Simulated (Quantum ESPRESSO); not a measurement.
**BN (P6_3/mmc): potentials for phonons**

Wanted: the same phonon run on BN (P6_3/mmc) at several levels.

Method: DFT LDA, scalar-relativistic, plane waves, PseudoDojo norm-conserving pseudopotentials, in Quantum ESPRESSO 7.5.

Most raw output is cut from this account.

The database entry behind the starting cell differs from later determinations by our own check (about 0.3 % short, minor phase), so it need not match the best structure at ambient conditions.

## Step 1: Set-up

It takes space group P6_3/mmc (No. 194, hexagonal). Conventional cell: a = 2.498 Å, b = 2.498 Å, c = 6.636 Å, α = 90.00°, β = 90.00°, γ = 120.00°. Nearest to B lie 3 N at 1.44 Å. Nearest to N lie 3 B at 1.44 Å. Farther neighbours and most contacts between anions are not listed.

As a file:

```cif
data_structure
_symmetry_space_group_name_H-M 'P6_3/mmc'
_symmetry_Int_Tables_number 194
_cell_length_a 2.4982
_cell_length_b 2.4982
_cell_length_c 6.6357
_cell_angle_alpha 90.000
_cell_angle_beta 90.000
_cell_angle_gamma 120.000
_cell_volume 35.87
loop_
_atom_site_label
_atom_site_type_symbol
_atom_site_symmetry_multiplicity
_atom_site_Wyckoff_symbol
_atom_site_fract_x
_atom_site_fract_y
_atom_site_fract_z
_atom_site_occupancy
B1 B 2 c 0.33333 0.66667 0.25000 1
N1 N 2 d 0.33333 0.66667 0.75000 1
```

## Step 2: A first look

Before anything dear is run, a loose run with smearing shows whether this is a metal and how far the cell is from rest.

Contents of probe.in:

```
&control
   calculation = 'scf'
   prefix = 'x'
   outdir = './tmp'
   pseudo_dir = './pseudo'
   tprnfor = .true.
   tstress = .true.
   verbosity = 'high'
/
&system
   ibrav = 4
   celldm(1) = 4.72098939
   celldm(3) = 2.65614993
   nat = 4
   ntyp = 2
   ecutwfc = 84.0
   occupations = 'smearing'
   smearing = 'gaussian'
   degauss = 0.01
/
&electrons
   conv_thr = 1.0d-07
   mixing_beta = 0.7
   electron_maxstep = 100
/
ATOMIC_SPECIES
 B      10.8100  B.upf
 N      14.0070  N.upf
ATOMIC_POSITIONS crystal
 B      0.333333333   0.666666667   0.250000000
 B      0.666666667   0.333333333   0.750000000
 N      0.333333333   0.666666667   0.750000000
 N      0.666666667   0.333333333   0.250000000
K_POINTS automatic
 9 9 4 0 0 0
```

On the command line:

```sh
OMP_NUM_THREADS=1 mpirun -n 4 pw.x -nk 4 -in probe.in > probe.out
```

The job ended after 5.8 s (4 MPI ranks of Arm Neoverse V2, shared host).

Numbers from this step:

| Item | Value |
| --- | --- |
| volume per atom | 8.967 Å³ |
| pressure | -2.882 GPa |
| gap on the k-mesh | 4.257 eV |

A gap of 4.3 eV opens on this mesh, so the crystal is taken as an insulator; the start stands at -2.9 GPa.

## Step 3: Relaxation

The relaxation runs at a cutoff a fifth above that of the response, since stress converges more slowly with the basis than frequencies do. Forces and stress are brought to rest with tight thresholds.

Contents of relax.in:

```
&control
   calculation = 'vc-relax'
   prefix = 'x'
   outdir = './tmp'
   pseudo_dir = './pseudo'
   tprnfor = .true.
   tstress = .true.
   forc_conv_thr = 2.0d-05
   etot_conv_thr = 1.0d-07
   nstep = 40
/
&system
   ibrav = 4
   celldm(1) = 4.72098939
   celldm(3) = 2.65614993
   nat = 4
   ntyp = 2
   ecutwfc = 101
   occupations = 'fixed'
   nbnd = 10
/
&electrons
   conv_thr = 1.0d-11
   mixing_beta = 0.7
   electron_maxstep = 100
/
&ions
/
&cell
   press_conv_thr = 0.2
/
ATOMIC_SPECIES
 B      10.8100  B.upf
 N      14.0070  N.upf
ATOMIC_POSITIONS crystal
 B      0.333333333   0.666666667   0.250000000
 B      0.666666667   0.333333333   0.750000000
 N      0.333333333   0.666666667   0.750000000
 N      0.666666667   0.333333333   0.250000000
K_POINTS automatic
 9 9 4 0 0 0
```

On the command line:

```sh
OMP_NUM_THREADS=1 mpirun -n 4 pw.x -nk 4 -in relax.in > relax.out
```

Elapsed: 55 s, on 4 MPI ranks.

Step by step:

```csv
step,energy less that of the first step (eV),largest force (eV/Å),pressure (GPa),volume (Å³)
1,0.0000,0.0000,-2.90,35.87
2,-0.0010,0.0000,2.21,35.34
3,-0.0036,0.0000,-0.19,35.55
4,-0.0037,0.0000,-0.20,35.51
5,-0.0038,0.0000,-0.21,35.48
6,-0.0040,0.0000,-0.20,35.42
7,-0.0042,0.0000,-0.17,35.34
8,-0.0045,0.0000,-0.14,35.21
9,-0.0048,0.0000,-0.08,35.02
10,-0.0050,0.0000,0.01,34.75
11,-0.0050,0.0000,0.00,34.77
12,-0.0049,0.0000,0.00,34.77
```

```csv
"conventional cell, symmetrised",before,after,change
a (Å),2.498,2.489,-0.4 %
b (Å),2.498,2.489,-0.4 %
c (Å),6.636,6.481,-2.3 %
volume (Å³/atom),8.97,8.69,-3.0 %
```

The relaxed structure:

```
B N
1.0
     2.48907    0.00000    0.00000
    -1.24454    2.15560    0.00000
     0.00000    0.00000    6.48114
B N
2 2
Direct
  0.33333 0.66667 0.25000
  0.66667 0.33333 0.75000
  0.33333 0.66667 0.75000
  0.66667 0.33333 0.25000
```

The last row of the table of steps is pw.x's closing run on a basis chosen anew for the final cell, so its energy can jump.

Read from the output:

```yaml
volume_per_atom: 8.694 Å³
pressure: -0.001667 GPa
gap_on_the_k_mesh: 4.251 eV
```

The volume changes by -3.0 % from the cell with which this run began.

## Step 4: Self-consistent run for the response

Perturbation theory inherits every error of the wavefunctions, so the threshold is set near the limit of the arithmetic. With a gap, occupations are fixed, which also allows the response to an electric field.

Contents of scf.in:

```
&control
   calculation = 'scf'
   prefix = 'x'
   outdir = './tmp'
   pseudo_dir = './pseudo'
   tprnfor = .true.
   tstress = .true.
/
&system
   ibrav = 4
   celldm(1) = 4.70366401
   celldm(3) = 2.60383618
   nat = 4
   ntyp = 2
   ecutwfc = 84.0
   occupations = 'fixed'
   nbnd = 10
/
&electrons
   conv_thr = 1.0d-12
   mixing_beta = 0.7
   electron_maxstep = 100
/
ATOMIC_SPECIES
 B      10.8100  B.upf
 N      14.0070  N.upf
ATOMIC_POSITIONS crystal
 B      0.333333333   0.666666667   0.250000000
 B      0.666666667   0.333333333   0.750000000
 N      0.333333333   0.666666667   0.750000000
 N      0.666666667   0.333333333   0.250000000
K_POINTS automatic
 9 9 4 0 0 0
```

On the command line:

```sh
OMP_NUM_THREADS=1 mpirun -n 4 pw.x -nk 4 -in scf.in > scf.out
```

Elapsed: 8.4 s, on 4 MPI ranks; 33 s of CPU time.

This step gave:

```yaml
pressure: -0.005667 GPa
```

The cell stands at -0.0057 GPa, close enough for phonons.

## Step 5: Linear response at Γ

At q = 0 one unit cell holds all displacements; symmetry groups them into irreducible representations that are solved one by one. The response to a field gives ε∞ and the Born charges, which polar modes need.

Contents of ph.in:

```
phonons
&inputph
   prefix = 'x'
   outdir = './tmp'
   fildyn = 'g.dyn'
   tr2_ph = 1.0d-18
   epsil = .true.
/
0.000000000000 0.000000000000 0.000000000000
```

On the command line:

```sh
OMP_NUM_THREADS=1 mpirun -n 4 ph.x -nk 4 -in ph.in > ph.out
```

Elapsed: 1.8 min, on 4 MPI ranks; 7.2 min of CPU time.

Read from the output:

* miss of the charge sum rule: 4.80e-4 e
* largest acoustic frequency at the zone centre before the sum rule: -2.57 cm⁻¹
* highest optical zone-centre mode (no LO-TO term): 1386 cm⁻¹
* lowest optical zone-centre mode: 50.49 cm⁻¹
* mean high-frequency dielectric constant: 4.180
* largest Born charge in size (third of the trace): 2.071 e

Born charge (rows field, columns displacement), before the sum rule (e), principal values of the symmetric part by kind of site:

```csv
atom,atoms with these values,low,middle,high,mean
B1,2,0.82,2.70,2.70,2.07
N3,2,-2.70,-2.70,-0.82,-2.07
```

In full for N3:

```
-2.70  0.00  0.00
 0.00 -2.70  0.00
 0.00  0.00 -0.82
```

High-frequency dielectric tensor:

```
4.85 0.00 0.00
0.00 4.85 0.00
0.00 0.00 2.85
```

The acoustic modes at Γ come out as far as 2.6 cm⁻¹ from zero, where they should vanish, a small numerical error; the Born charges miss their sum rule by 4.8e-4 e, which is good.

## Step 6: Modes with the sum rule

A rigid shift of the crystal must cost nothing, but grids and finite bases break this; the acoustic sum rule is imposed before the matrix is diagonalised again. With Born charges the intensities follow, and the static dielectric tensor.

Contents of dynmat.in:

```
&input
   fildyn = 'g.dyn'
   asr = 'crystal'
   fileig = 'dynmat.eig'
   lperm = .true.
/
```

On the command line:

```sh
dynmat.x -in dynmat.in > dynmat.out
```

Wall time 0.52 s (1 thread).

Read from the output:

```yaml
mean_static_dielectric_constant: 5.533
```

Unit eigenvectors of the mass-weighted matrix after the sum rule; no LO-TO term. Modes at Γ, with each element's share of the kinetic energy:

```csv
mode,frequency (cm⁻¹),B %,N %
1,0.0,44,56
2,0.0,44,56
3,0.0,44,56
4,50.5,44,56
5,50.5,44,56
6,114.3,44,56
7,756.2,56,44
8,817.3,56,44
9,1386.0,56,44
10,1386.0,56,44
11,1386.0,56,44
12,1386.0,56,44
```

Displacements in mode 5 (50.5 cm⁻¹), the largest set to 1:
```
B1  -0.29 -1.00  0.00
B2   0.29  1.00  0.00
N3   0.29  1.00  0.00
N4  -0.29 -1.00  0.00
```

Displacements in mode 12 (1386.0 cm⁻¹), the largest set to 1:
```
B1  -0.21  1.00  0.00
B2  -0.21  1.00  0.00
N3   0.17 -0.77  0.00
N4   0.17 -0.77  0.00
```

Degenerate modes summed, no LO-TO term. Infrared lines, with heights relative to the strongest:

```csv
position (cm⁻¹),lines merged,"IR intensity, relative"
50,2,0.0
114,1,0.0
756,1,4.6
817,1,0.0
1386,4,100
```

Static dielectric tensor (ions relaxed, fixed cell):

```
6.60 0.00 0.00
0.00 6.60 0.00
0.00 0.00 3.39
```

The rule moves no optical mode by more than 0.1 cm⁻¹.

## Step 7: Modes along a direction of q (1 0 0)

A longitudinal polar mode sets up a macroscopic field that stiffens it; the term hangs on the direction from which q goes to zero.

Contents of dynmat.in:

```
&input
   fildyn = 'g.dyn'
   asr = 'crystal'
   fileig = 'dynmat.eig'
   q(1) = 1.0
   q(2) = 0.0
   q(3) = 0.0
/
```

On the command line:

```sh
dynmat.x -in dynmat.in > dynmat.out
```

It took 0.53 s on 1 thread.

Numbers from this step:

- highest mode moved by the LO-TO term: 1618 cm⁻¹

Zone-centre frequencies as printed; negative means imaginary. Modes:

```csv
mode,frequency (cm⁻¹)
1,0
2,0
3,0
4,50.49
5,50.49
6,114.3
7,756.2
8,817.3
9,1386
10,1386
11,1386
12,1618
```

The field moves one mode, from 1386 to 1618 cm⁻¹; the others stay.

## Step 8: The LO-TO splitting (0 0 1)

Contents of dynmat.in:

```
&input
   fildyn = 'g.dyn'
   asr = 'crystal'
   fileig = 'dynmat.eig'
   q(1) = 0.0
   q(2) = 0.0
   q(3) = 1.0
/
```

On the command line:

```sh
dynmat.x -in dynmat.in > dynmat.out
```

Wall time 0.51 s (1 thread).

Numbers from this step:

| Item | Value |
| --- | --- |
| highest mode moved by the LO-TO term | 825.3 cm⁻¹ |

Zone-centre frequencies as printed; negative means imaginary. Modes:

```csv
mode,frequency (cm⁻¹)
1,0
2,0
3,0
4,50.49
5,50.49
6,114.3
7,817.3
8,825.3
9,1386
10,1386
11,1386
12,1386
```

The field moves one mode, from 756 to 825 cm⁻¹; the others stay.

## Step 9: Modes along a direction of q (1 1 1)

Contents of dynmat.in:

```
&input
   fildyn = 'g.dyn'
   asr = 'crystal'
   fileig = 'dynmat.eig'
   q(1) = 1.0
   q(2) = 1.0
   q(3) = 1.0
/
```

On the command line:

```sh
dynmat.x -in dynmat.in > dynmat.out
```

Elapsed: 0.52 s, on 1 thread.

Numbers from this step:

```
highest mode moved by the LO-TO term : 1570 cm⁻¹
```

Zone-centre frequencies as printed; negative means imaginary. Modes:

```csv
mode,frequency (cm⁻¹)
1,0
2,0
3,0
4,50.49
5,50.49
6,114.3
7,767.8
8,817.3
9,1386
10,1386
11,1386
12,1570
```

The field moves 2 modes; the highest of them now lies at 1570 cm⁻¹, where the highest that moved away lay at 1386.

## Step 10: Relaxing the cell and atoms, LDA, GBRV ultrasoft

Each level has its own equilibrium cell, and frequencies belong to that cell.

The potential files change with the level, under the same file names as before.

This step: DFT LDA, scalar-relativistic, plane waves, GBRV ultrasoft pseudopotentials (Quantum ESPRESSO 7.5).

Edit relax.in of step 3 so:

```diff
@@ -13,7 +13,8 @@
    ibrav = 4
-   celldm(1) = 4.72098939
-   celldm(3) = 2.65614993
+   celldm(1) = 4.70366401
+   celldm(3) = 2.60383618
    nat = 4
    ntyp = 2
-   ecutwfc = 101
+   ecutwfc = 54
+   ecutrho = 324.0
    occupations = 'fixed'
```

On the command line:

```sh
OMP_NUM_THREADS=1 mpirun -n 4 pw.x -nk 4 -in relax.in > relax.out
```

It took 32 s on 4 MPI ranks.

The run stopped without converging: the BFGS search stopped short of its thresholds.

Forces and stress had fallen to the noise beside the minimum, so the last cell was taken on.

Over 22 steps the volume went from 8.694 to 8.662 Å³ an atom and the energy fell by 0.0863 meV an atom.

## Step 11: Ground state, LDA, GBRV ultrasoft

Edit scf.in of step 4 so:

```diff
@@ -10,7 +10,8 @@
    ibrav = 4
-   celldm(1) = 4.70366401
-   celldm(3) = 2.60383618
+   celldm(1) = 4.70816302
+   celldm(3) = 2.58689756
    nat = 4
    ntyp = 2
-   ecutwfc = 84.0
+   ecutwfc = 45.0
+   ecutrho = 270.0
    occupations = 'fixed'
```

On the command line:

```sh
OMP_NUM_THREADS=1 mpirun -n 4 pw.x -nk 4 -in scf.in > scf.out
```

It took 3 s on 4 MPI ranks; 12 s of CPU time.

Read from the output:

- volume per atom: 8.662 Å³
- pressure: 0.2177 GPa
- gap on the k-mesh: 4.208 eV

## Step 12: Zone-centre response, LDA, GBRV ultrasoft

It starts from a fresh copy of the ground state of step 11.

ph.in is that of step 5.

On the command line:

```sh
OMP_NUM_THREADS=1 mpirun -n 4 ph.x -nk 4 -in ph.in > ph.out
```

Run time: 47 s. Hardware: 4 MPI ranks; 3.1 min of CPU time.

This step gave:

```
miss of the charge sum rule                                       : 0.005760 e
largest acoustic frequency at the zone centre before the sum rule : -13.82 cm⁻¹
lowest optical zone-centre mode                                   : 50.72 cm⁻¹
mean high-frequency dielectric constant                           : 4.247
largest Born charge in size (third of the trace)                  : 2.083 e
```

Born charge (rows field, columns displacement), before the sum rule (e), principal values of the symmetric part by kind of site:

```csv
atom,atoms with these values,low,middle,high,mean
B1,2,0.83,2.71,2.71,2.08
N3,2,-2.71,-2.71,-0.83,-2.08
```

In full for B1:

```
2.71 0.00 0.00
0.00 2.71 0.00
0.00 0.00 0.83
```

The acoustic modes at Γ come out as far as 13.8 cm⁻¹ from zero, where they should vanish, a sizeable error of basis and grid; the Born charges miss their sum rule by 0.0058 e, which is good.

## Step 13: Zone-centre analysis, LDA, GBRV ultrasoft

Contents of dynmat.in:

```
&input
   fildyn = 'g.dyn'
   asr = 'crystal'
   fileig = 'dynmat.eig'
   lperm = .true.
/
```

On the command line:

```sh
dynmat.x -in dynmat.in > dynmat.out
```

Run time: 0.52 s. Hardware: 1 thread.

Numbers from this step:

* mean static dielectric constant: 5.623

Unit eigenvectors of the mass-weighted matrix after the sum rule; no LO-TO term. Modes at Γ, with each element's share of the kinetic energy:

```csv
mode,frequency (cm⁻¹),B %,N %
1,0.0,44,56
2,0.0,44,56
3,0.0,44,56
4,50.7,44,56
5,50.7,44,56
6,118.5,44,56
7,747.4,56,44
8,809.5,56,44
9,1386.4,56,44
10,1386.4,56,44
11,1386.4,56,44
12,1386.4,56,44
```

With LDA and GBRV ultrasoft the highest optical mode lies at 1386 cm⁻¹, +0.0 % from the first level, in a cell 0.4 % smaller.

## Step 14: Modes along a direction of q (0 0 1)

Contents of dynmat.in:

```
&input
   fildyn = 'g.dyn'
   asr = 'crystal'
   fileig = 'dynmat.eig'
   q(1) = 0.0
   q(2) = 0.0
   q(3) = 1.0
/
```

On the command line:

```sh
dynmat.x -in dynmat.in > dynmat.out
```

Run time: 0.52 s. Hardware: 1 thread.

Read from the output:

* highest mode moved by the LO-TO term: 818.0 cm⁻¹

Zone-centre frequencies as printed; negative means imaginary. Modes:

```csv
mode,frequency (cm⁻¹)
1,0
2,0
3,0
4,50.72
5,50.72
6,118.5
7,809.5
8,818
9,1386
10,1386
11,1386
12,1386
```

The field moves one mode, from 747 to 818 cm⁻¹; the others stay.

## Step 15: All levels side by side

Crystal sum rule. Levels:

```csv
functional,potentials,ecutwfc (Ry),k mesh,volume (Å³/atom),pressure (GPa),gap (eV),optical mode 1 (cm⁻¹),optical mode 2 (cm⁻¹),optical mode 3 (cm⁻¹),optical mode 4 (cm⁻¹),optical mode 5 (cm⁻¹),optical mode 6 (cm⁻¹),optical mode 7 (cm⁻¹),optical mode 8 (cm⁻¹),optical mode 9 (cm⁻¹),mean ε∞,CPU time (s)
LDA,PseudoDojo norm-conserving,84,9x9x4,8.694,-0.01,4.251,50.49,50.49,114.3,756.2,817.3,1386,1386,1386,1386,4.18,465.5
LDA,GBRV ultrasoft,45,9x9x4,8.662,0.22,4.208,50.72,50.72,118.5,747.4,809.5,1386,1386,1386,1386,4.247,199.2
```

## Step 16: What came out

* space group after relaxation: P6_3/mmc
* volume per atom: 8.69 Å³
* gap on the k-mesh: 4.25 eV
* highest optical zone-centre mode (no LO-TO term): 1386 cm⁻¹
* lowest optical zone-centre mode: 50.5 cm⁻¹
* highest mode moved by the LO-TO term: 1618 cm⁻¹
* mean high-frequency dielectric constant: 4.18
* largest Born charge in size (third of the trace): 2.07 e
* mean static dielectric constant: 5.53
* imaginary optical modes at the zone centre, first level (no q mesh in this session): none
* highest listed optical mode, LDA with PseudoDojo NC: 1386 cm⁻¹
* highest listed optical mode, LDA with GBRV ultrasoft: 1386 cm⁻¹

What this shows: Counted from their means, the levels span 0.4 % in volume and 0.0 % in the highest listed mode, with one functional throughout. Left out of this account: PBE with PseudoDojo NC, since it is gradient-corrected and no frozen-mode check or second program bears its response out. What is said of the levels holds for those shown. At the LDA level the optical modes of BN (P6_3/mmc) at the zone centre (no LO-TO term) run from 50 to 1386 cm⁻¹. Along the directions run, the highest mode that the macroscopic field moves lies at 1618 cm⁻¹. Lattice motion raises the mean dielectric constant from 4.180 to 5.533. Of the 9 optical modes, 4 are Raman active alone, 2 are silent and 3 are infrared active alone; inversion symmetry keeps the two sets apart. These are harmonic frequencies at zero temperature: anharmonic shifts and linewidths and thermal expansion are left out. The LDA runs differ in the fit of the correlation energy, Perdew-Zunger in some and Perdew-Wang in others.

[Host names and launcher messages were left out of these logs when they were recorded.]

[Logs are printed without paths, hosts, clocks, repeated set-up lines and the standing remarks that a program may print on its own settings, such as how far it seeks lower states.]

[Hosts, paths, dates, database ids (printed as entryN), source tags and the programs' standing remarks are cut or masked in the printed files.]
